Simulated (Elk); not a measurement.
# Optical spectrum of CaSe, level by level, part 2 of 2

How far do the settings move the optical read-outs of CaSe? The cell comes from an older database entry, whose edges can differ from later determinations, mostly by under a per cent.

Elk 11.2.3 (patched build); DFT, LDA, all-electron APW+lo, Dirac cores, scalar-relativistic bands, independent-particle optical response without local fields.

So far. Step 8 (Ground state with TB-mBJ): With TB-mBJ the gap on the mesh is 2.92 eV, against 1.95 eV in the first ground state. Step 9 (Functional TB-mBJ): ε∞ goes from 6.26 to 4.85 and the main peak, at 4.70 eV before, now lies at 6.59 eV, at 7.2 times the base run's time with the bands' step included (this step alone took 1.4 s, against 0.95 s).

The database entry behind the starting cell differs from later determinations by our own check (0.1 to 0.3 % short, probably kX units), so it need not match the best structure at ambient conditions.

## 10. RPA with local fields, TB-mBJ

This step: DFT, mBJ, all-electron APW+lo, Dirac cores, scalar-relativistic bands, RPA, optical limit (Elk 11.2.3 (patched build)).

File elk.in:

```
tasks
  320

fxctype
  1

gmaxrf
  2.0

optcomp
  1 1

xctype
  100 208 12

metagga
  .true.

nempty
  12

lorbcnd
  .true.

rgkmax
  7.0

swidth
  0.0055124

wplot
  400 100 0
  0.0 0.58799

sppath
  './'

avec
  0.000000000000 5.586030424394 5.586030424394
  5.586030424394 0.000000000000 5.586030424394
  5.586030424394 5.586030424394 0.000000000000

atoms
  2
  'Se.in'
  1
  0.500000000000 0.500000000000 0.500000000000   0.000 0.000 0.000
  'Ca.in'
  1
  0.000000000000 0.000000000000 0.000000000000   0.000 0.000 0.000

ngridk
  9 9 9
```

The run is started by

```
$ OMP_NUM_THREADS=4 elk
```

Numbers of over 12 decimals in the logs are rounded to 6 here.

The log of the run:

```text
┌─────────────────────────────────┐
│ Elk code version 11.2.3 started │
└─────────────────────────────────┘

Info(readinput): parameters set by metagga option
 lmaxi : 2
 gmaxvr :    16.00000000
 nrmtscf :    3.000000000
 msmgmt : 4
 epspot :    1000000.000
 epsengy :   0.1000000000E-05
 rminall :   0.1000000000E-04

┌────────────────────┐
│ Current task : 320 │
└────────────────────┘

Info(findsymcrys): atomic basis shift (lattice) :
  0.5000000000      0.5000000000      0.5000000000
See GEOMETRY.OUT for new atomic positions

Info(tddftlr):
 Dielectric tensor written to EPSILON_TDDFT_ij.OUT
 Inverse written to EPSINV_TDDFT_ij.OUT
 Macroscopic part written to EPSM_TDDFT_ij.OUT
 for components
  i = 1, j = 1

 Faraday angle parameters Δδ and Δβ written to FARADAY.OUT
 MOKE Kerr angle written to KERR_TDDFT.OUT
 Magnetic linear dichroism (MLD) spectrum written to MLD.OUT

 Note that the q-vector is zero and therefore the head of the
 tensor is a 3 × 3 matrix and the wings are 3 × ngrf matrices

┌──────────────────┐
│ Elk code stopped │
└──────────────────┘
```

Elapsed: 5.9 min, on 4 threads of Intel Xeon Platinum 8488C (Sapphire Rapids), shared host; peak memory 0.2 GiB; 23 min of CPU time.

Numbers from this step:

```
electronic dielectric constant ε∞, mean over x, y and z (by symmetry where fewer were run) : 4.059
main peak of Im epsilon, first axis                                                        : 6.629 eV
```

TB-mBJ gaps from this build of Elk lie 0.1 to 0.25 eV off published all-electron values in test cases.

The runs together. Im ε against photon energy; read off at these points:

| photon energy (eV) | functional TB-mBJ | RPA with local fields, TB-mBJ |
| --- | --- | --- |
| 0.00 | 0 | - |
| 0.50 | 0.0152 | 0.0111 |
| 1.00 | 0.0321 | 0.0233 |
| 1.50 | 0.0530 | 0.0383 |
| 2.00 | 0.0820 | 0.0590 |
| 2.50 | 0.128 | 0.0915 |
| 3.00 | 0.222 | 0.155 |
| 3.50 | 0.560 | 0.383 |
| 4.00 | 2.20 | 1.45 |
| 4.50 | 4.15 | 2.71 |
| 5.00 | 5.57 | 3.98 |
| 5.50 | 7.43 | 5.27 |
| 5.56 | 7.64 | 5.52 |
| 6.00 | 6.89 | 4.96 |
| 6.50 | 8.06 | 5.54 |
| 6.60 | 8.72 | 6.42 |
| 6.64 | 8.49 | 6.47 |
| 7.00 | 6.04 | 4.69 |
| 7.50 | 6.78 | 5.53 |
| 8.00 | 6.11 | 5.27 |
| 8.50 | 3.82 | 3.55 |
| 9.00 | 3.24 | 3.09 |
| 9.50 | 2.03 | 2.30 |
| 10.00 | 1.44 | 1.33 |
| 10.50 | 1.70 | 1.56 |
| 11.00 | 1.55 | 1.35 |
| 11.50 | 2.03 | 1.35 |
| 12.00 | 1.92 | 1.33 |
| 12.50 | 1.68 | 1.61 |
| 13.00 | 1.16 | 1.16 |
| 13.50 | 0.960 | 1.17 |
| 14.00 | 0.993 | 0.914 |
| 14.50 | 0.834 | 0.819 |
| 15.00 | 0.580 | 0.828 |
| 15.50 | 0.505 | 0.581 |

Against “functional TB-mBJ”: ε∞ goes from 4.85 to 4.06 and the main peak goes from 6.59 to 6.63 eV, at 9.4 times that run's time with the bands' step included (this step alone took 5.9 min, against 1.4 s).

## 11. Bootstrap kernel, TB-mBJ

A long-range kernel whose strength is iterated with ε.

This step: DFT, mBJ, all-electron APW+lo, Dirac cores, scalar-relativistic bands, linear-response TDDFT with the bootstrap kernel, optical limit (Elk 11.2.3 (patched build)).

Changes to elk.in since step 10:

```diff
@@ -4,3 +4,3 @@
 fxctype
-  1
+  210
```

The run is started by

```
$ OMP_NUM_THREADS=4 elk
```

The log of the run:

```text
┌─────────────────────────────────┐
│ Elk code version 11.2.3 started │
└─────────────────────────────────┘

Info(readinput): parameters set by metagga option
 lmaxi : 2
 gmaxvr :    16.00000000
 nrmtscf :    3.000000000
 msmgmt : 4
 epspot :    1000000.000
 epsengy :   0.1000000000E-05
 rminall :   0.1000000000E-04

┌────────────────────┐
│ Current task : 320 │
└────────────────────┘

Info(findsymcrys): atomic basis shift (lattice) :
  0.5000000000      0.5000000000      0.5000000000
See GEOMETRY.OUT for new atomic positions
Info(tddftlr): done 10 bootstrap iterations
 head of matrix v⁻¹⸍² f_xc v⁻¹⸍² :   0.1674840260
  multiplied by -4π gives α :   -2.104666343

Info(tddftlr):
 Dielectric tensor written to EPSILON_TDDFT_ij.OUT
 Inverse written to EPSINV_TDDFT_ij.OUT
 Macroscopic part written to EPSM_TDDFT_ij.OUT
 for components
  i = 1, j = 1

 Faraday angle parameters Δδ and Δβ written to FARADAY.OUT
 MOKE Kerr angle written to KERR_TDDFT.OUT
 Magnetic linear dichroism (MLD) spectrum written to MLD.OUT

 Note that the q-vector is zero and therefore the head of the
 tensor is a 3 × 3 matrix and the wings are 3 × ngrf matrices

┌──────────────────┐
│ Elk code stopped │
└──────────────────┘
```

The job ended after 4.9 min (4 threads; peak memory 0.2 GiB).

Numbers from this step:

* electronic dielectric constant ε∞, mean over x, y and z (by symmetry where fewer were run): 4.565
* main peak of Im epsilon, first axis: 5.513 eV

TB-mBJ gaps from this build of Elk lie 0.1 to 0.25 eV off published all-electron values in test cases.

The Im ε has structure finer than the step of the table below, so its rows give means over 0.5 eV, whole bins alone (the curve runs from 0.0400 to 16.0 eV). Peaks (eV: height): RPA with local fields, TB-mBJ 5.56: 5.52, 6.64: 6.47, 8.08: 5.56; bootstrap kernel, TB-mBJ 5.52: 7.31, 6.56: 7.05, 7.44: 5.48.

The runs together. Table of Im ε by photon energy; means over each step:

| photon energy (eV) | RPA with local fields, TB-mBJ | bootstrap kernel, TB-mBJ |
| --- | --- | --- |
| 0.5 | 0.0111 | 0.0152 |
| 1.0 | 0.0234 | 0.0322 |
| 1.5 | 0.0386 | 0.0537 |
| 2.0 | 0.0594 | 0.0843 |
| 2.5 | 0.0927 | 0.135 |
| 3.0 | 0.160 | 0.246 |
| 3.5 | 0.451 | 0.769 |
| 4.0 | 1.55 | 2.80 |
| 4.5 | 2.87 | 4.96 |
| 5.0 | 3.91 | 6.03 |
| 5.5 | 4.95 | 6.67 |
| 6.0 | 4.83 | 5.88 |
| 6.5 | 5.52 | 6.18 |
| 7.0 | 4.75 | 4.72 |
| 7.5 | 5.10 | 5.01 |
| 8.0 | 5.12 | 4.45 |
| 8.5 | 3.70 | 3.05 |
| 9.0 | 3.14 | 2.62 |
| 9.5 | 2.39 | 1.92 |
| 10.0 | 1.47 | 1.25 |
| 10.5 | 1.45 | 1.30 |
| 11.0 | 1.30 | 1.18 |
| 11.5 | 1.30 | 1.24 |
| 12.0 | 1.37 | 1.32 |
| 12.5 | 1.59 | 1.51 |
| 13.0 | 1.24 | 1.16 |
| 13.5 | 1.12 | 1.05 |
| 14.0 | 0.887 | 0.854 |
| 14.5 | 0.821 | 0.804 |
| 15.0 | 0.796 | 0.766 |
| 15.5 | 0.608 | 0.591 |

Against “RPA with local fields, TB-mBJ”: ε∞ goes from 4.06 to 4.56 and the main peak, at 6.63 eV before, now lies at 5.51 eV (another peak of like height takes the lead), at about the same cost with the bands' step included (this step alone took 4.9 min, against 5.9 min).

## 12. Ground state with TB-mBJ and spin-orbit coupling

This step: DFT, mBJ, all-electron APW+lo, Dirac cores, scalar-relativistic bands with second-variational spin-orbit coupling, ground state (Elk 11.2.3 (patched build)).

Changes to elk.in since step 11:

```diff
@@ -1,12 +1,4 @@
 tasks
-  320
-
-fxctype
-  210
-
-gmaxrf
-  2.0
-
-optcomp
-  1 1
+  1
+  120
 
@@ -27,8 +19,16 @@
 
+spinorb
+  .true.
+
+cmagz
+  .true.
+
 swidth
-  0.0055124
+  0.0018375
 
-wplot
-  400 100 0
-  0.0 0.58799
+maxscl
+  100
+
+epsengy
+  1e-05
```

The run is started by

```
$ OMP_NUM_THREADS=4 elk
```

The log of the run:

```text
-24
  species : 2 (Ca)
   atom 1                    :  -0.1367304417E-24
 total in muffin-tins        :   0.2711003798E-24
 total moment                :   0.2630414671E-24

Tran-Blaha '09 constant c :    1.246811206

RMS change in Kohn-Sham potential (target) :   0.3448703627E-01 (   1000000.000    )
Absolute change in total energy (target)   :   0.1651683897E-04 (  0.1000000000E-04)

[... 0 loops left out ...]

┌─────────────────┐
│ Loop number : 3 │
└─────────────────┘

Energies :
 Fermi                       :     0.176214
[...]
total in muffin-tins        :    50.85632209
 total calculated charge     :    54.00000915
 total charge                :    54.00000000
 error                       :   0.9149361240E-05

Moments :
 interstitial                :   0.9109013481E-26
 muffin-tins
  species : 1 (Se)
   atom 1                    :   0.1978948862E-24
  species : 2 (Ca)
   atom 1                    :  -0.4441945846E-24
 total in muffin-tins        :  -0.2462996984E-24
 total moment                :  -0.2371906849E-24

Tran-Blaha '09 constant c :    1.246811191

┌──────────────────────────────┐
│ Self-consistent loop stopped │
└──────────────────────────────┘

Wrote STATE.OUT
[key lines of the parts left out:]
total energy                :     -2986.2620879510
```

Elapsed: 31 s, on 4 threads; peak memory 0.45 GiB.

Read-outs, printed or worked out from the files:

```
Fermi energy           : 4.795 eV
gap on the k-mesh      : 2.801 eV
direct gap on the mesh : 3.657 eV
total moment           : -2.37e-25 μB
```

With TB-mBJ and spin-orbit coupling the gap on the mesh is 2.80 eV, against 1.95 eV in the first ground state.

## 13. Spin-orbit coupling, TB-mBJ

Spin-orbit coupling splits p, d and f bands, most on heavy atoms, and doubles the states to solve for.

This step: DFT, mBJ, all-electron APW+lo, Dirac cores, scalar-relativistic bands with second-variational spin-orbit coupling, independent-particle optical response without local fields (Elk 11.2.3 (patched build)).

Changes to elk.in since step 12:

```diff
@@ -1,4 +1,6 @@
 tasks
-  1
-  120
+  121
+
+optcomp
+  1 1
 
@@ -26,9 +28,7 @@
 swidth
-  0.0018375
+  0.0055124
 
-maxscl
-  100
-
-epsengy
-  1e-05
+wplot
+  400 100 0
+  0.0 0.58799
```

The run is started by

```
$ OMP_NUM_THREADS=4 elk
```

The log of the run:

```text
┌─────────────────────────────────┐
│ Elk code version 11.2.3 started │
└─────────────────────────────────┘

Info(readinput): parameters set by metagga option
 lmaxi : 2
 gmaxvr :    16.00000000
 nrmtscf :    3.000000000
 msmgmt : 4
 epspot :    1000000.000
 epsengy :   0.1000000000E-05
 rminall :   0.1000000000E-04

┌────────────────────┐
│ Current task : 121 │
└────────────────────┘

Warning(chksvso): spin-orbit splittings by the second variation are low [figures from our tests cut]: local-orbitals by j (lorbdm 7 and 8, zora) mend levels alone

Info(findsymcrys): atomic basis shift (lattice) :
  0.5000000000      0.5000000000      0.5000000000
See GEOMETRY.OUT for new atomic positions

Info(dielectric):
 dielectric tensor written to EPSILON_ij.OUT
 optical conductivity written to SIGMA_ij.OUT
 for components
  i = 1, j = 1

┌──────────────────┐
│ Elk code stopped │
└──────────────────┘
```

It took 3.5 s on 4 threads; peak memory 0.06 GiB.

Numbers from this step:

```
electronic dielectric constant ε∞, mean over x, y and z (by symmetry where fewer were run) : 4.855
main peak of Im epsilon, first axis                                                        : 6.640 eV
```

TB-mBJ gaps from this build of Elk lie 0.1 to 0.25 eV off published all-electron values in test cases.

The Im ε has structure finer than the step of the table below, so its rows give means over 0.5 eV, whole bins alone (the curve runs from 0 to 16.0 eV). Peaks (eV: height): functional TB-mBJ 5.56: 7.64, 6.60: 8.72, 7.44: 7.04; spin-orbit coupling, TB-mBJ 6.64: 7.94.

The runs together. Table of Im ε by photon energy; means over each step:

| photon energy (eV) | functional TB-mBJ | spin-orbit coupling, TB-mBJ |
| --- | --- | --- |
| 0.5 | 0.0153 | 0.0153 |
| 1.0 | 0.0322 | 0.0324 |
| 1.5 | 0.0533 | 0.0537 |
| 2.0 | 0.0827 | 0.0835 |
| 2.5 | 0.130 | 0.132 |
| 3.0 | 0.229 | 0.235 |
| 3.5 | 0.660 | 0.705 |
| 4.0 | 2.35 | 2.39 |
| 4.5 | 4.36 | 4.35 |
| 5.0 | 5.52 | 5.56 |
| 5.5 | 6.89 | 6.72 |
| 6.0 | 6.69 | 6.80 |
| 6.5 | 7.62 | 7.50 |
| 7.0 | 6.22 | 6.36 |
| 7.5 | 6.46 | 6.40 |
| 8.0 | 5.67 | 5.62 |
| 8.5 | 3.80 | 3.81 |
| 9.0 | 3.16 | 3.17 |
| 9.5 | 2.13 | 2.15 |
| 10.0 | 1.55 | 1.54 |
| 10.5 | 1.63 | 1.65 |
| 11.0 | 1.54 | 1.56 |
| 11.5 | 1.86 | 1.84 |
| 12.0 | 1.92 | 1.91 |
| 12.5 | 1.73 | 1.71 |
| 13.0 | 1.24 | 1.25 |
| 13.5 | 1.02 | 1.04 |
| 14.0 | 0.956 | 0.944 |
| 14.5 | 0.813 | 0.815 |
| 15.0 | 0.611 | 0.612 |
| 15.5 | 0.534 | 0.536 |

Against “functional TB-mBJ”: ε∞ stays at 4.85 and the main peak goes from 6.59 to 6.64 eV, at about the same cost with the bands' step included (this step alone took 3.5 s, against 1.4 s).

## 14. Runs side by side

Times include the step that made the bands; memory is that of the last step alone.

Times are for 4 threads of Intel Xeon Platinum 8488C (Sapphire Rapids), shared host. Results by setting:

| no. | run | electronic dielectric constant ε∞, mean over x, y and z (by symmetry where fewer were run) | main peak of Im epsilon, first axis (eV) | time | memory (GiB) |
| --- | --- | --- | --- | --- | --- |
| 1 | independent particles | 6.263 | 4.700 | 5.8 s | 0.04 |
| 2 | RPA with local fields | 5.346 | 4.720 | 3 min | 0.15 |
| 3 | bootstrap kernel | 5.924 | 4.678 | 3.1 min | 0.15 |
| 4 | functional PBE | 5.961 | 4.860 | 8.1 s | 0.04 |
| 5 | functional TB-mBJ | 4.850 | 6.586 | 42 s | 0.06 |
| 6 | RPA with local fields, TB-mBJ | 4.059 | 6.629 | 6.6 min | 0.2 |
| 7 | bootstrap kernel, TB-mBJ | 4.565 | 5.513 | 5.6 min | 0.2 |
| 8 | spin-orbit coupling, TB-mBJ | 4.855 | 6.640 | 35 s | 0.06 |

## 15. Outcome

```json
{
  "electronic dielectric constant ε∞, mean over x, y and z (by symmetry where fewer were run) (independent particles)": "6.26",
  "main peak of Im epsilon, first axis": "4.70 eV"
}
```

What this shows: ε∞ moves most in “RPA with local fields, TB-mBJ” (-35 %), “bootstrap kernel, TB-mBJ, local fields included” (-27 %) and “functional TB-mBJ” (-23 %). It changes by under 1 % in “spin-orbit coupling, TB-mBJ, against functional TB-mBJ”. On the mesh the gap is 1.95 eV and the least direct gap 2.88 eV, so on this mesh the band edges lie at different points. With PBE the gap on the mesh is 2.11 eV, against 1.95 eV in the first ground state. With TB-mBJ the gap on the mesh is 2.92 eV, against 1.95 eV in the first ground state. With TB-mBJ and spin-orbit coupling the gap on the mesh is 2.80 eV, against 1.95 eV in the first ground state. Across the runs of step 14 the electronic dielectric constant ε∞, mean over x, y and z (by symmetry where fewer were run) runs from 4.06 (RPA with local fields, TB-mBJ) to 6.26 (independent particles), while the wall time spans a factor of 68. In the base spectrum excitons and phonon-assisted transitions are missing, and so are local fields; LDA gaps are as a rule too small, which pulls the onset down and ε∞ up. Long-range and bootstrap kernels model the attraction of electron and hole only roughly. The sum runs over mesh points, so small or evenly spaced maxima can still be ripples of the mesh.

[Machine, clock and banner lines and Python warnings are left out of the logs.]

[Logs are printed without paths, hosts, clocks, repeated set-up lines and the standing remarks that a program may print on its own settings, such as how far it seeks lower states.]

[Hosts, paths, dates, database ids (printed as entryN), source tags and the programs' standing remarks are cut or masked in the printed files.]
